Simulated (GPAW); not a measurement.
Two runs on AlGaP2 (P-4m2).

```
Al Ga P
1.0
     3.86549    0.00000    0.00000
     0.00000    3.86549    0.00000
     0.00000    0.00000    5.45561
Al Ga P
1 1 2
Direct
  0.50000 0.50000 0.50000
  0.00000 0.00000 0.00000
  0.00000 0.50000 0.25039
  0.50000 0.00000 0.74961
```

The cell and positions are those that the Materials Project relaxed with its own functionals (PBE, PBE+U or r2SCAN), kept fixed.

The first (GPAW, G0W0 on LDA, PAW, 4×4×2 mesh, 174 bands, screening to 96 eV, Godby-Needs plasmon pole) moved the gap on the mesh from 1.49 eV to 2.11 eV.

**Question.** What gap does the second give (GPAW, one-shot PBE0 on LDA, PAW, 4×4×2 mesh, static)?

2.96 eV, that is +0.86 eV from the first. A hybrid holds a fixed share of exchange, and no screening is computed.

The 4×4×2 mesh is coarse for this cell, which bears on the long-range parts of exchange and screening.

Measured cost of this study's runs, whether or not they are used above (GPAW, AlGaP2, 4 atoms, cutoff 450 eV), all on 4 MPI ranks of Arm Neoverse V1, shared host:

| run | level | k-mesh | bands | screening cutoff | frequencies | wall time |
| --- | --- | --- | --- | --- | --- | --- |
| SCF | LDA | 6×6×4 | – | – | – | 6 s |
| states at fixed density | LDA | 4×4×2 | 384 | – | – | 22 s |
| G0W0 | LDA | 4×4×2 | 174 | 96 eV | plasmon pole | 33 s |
| hybrid levels | PBE0 on LDA | 4×4×2 | – | – | – | 3.3 s |

Each time is that of one step. Some steps read the files of earlier runs, which need not all be listed here.

[Paths, hosts, dates, memory and timing lines, banners, echoed tables and standing remarks are left out of the program output.]

[Logs are printed without paths, hosts, clocks, repeated set-up lines and the standing remarks that a program may print on its own settings, such as how far it seeks lower states.]

[Runs of the session that timed out or met a known fault of the program may be left out.]

[Hosts, paths, dates, database ids (printed as entryN), source tags and the programs' standing remarks are cut or masked in the printed files.]
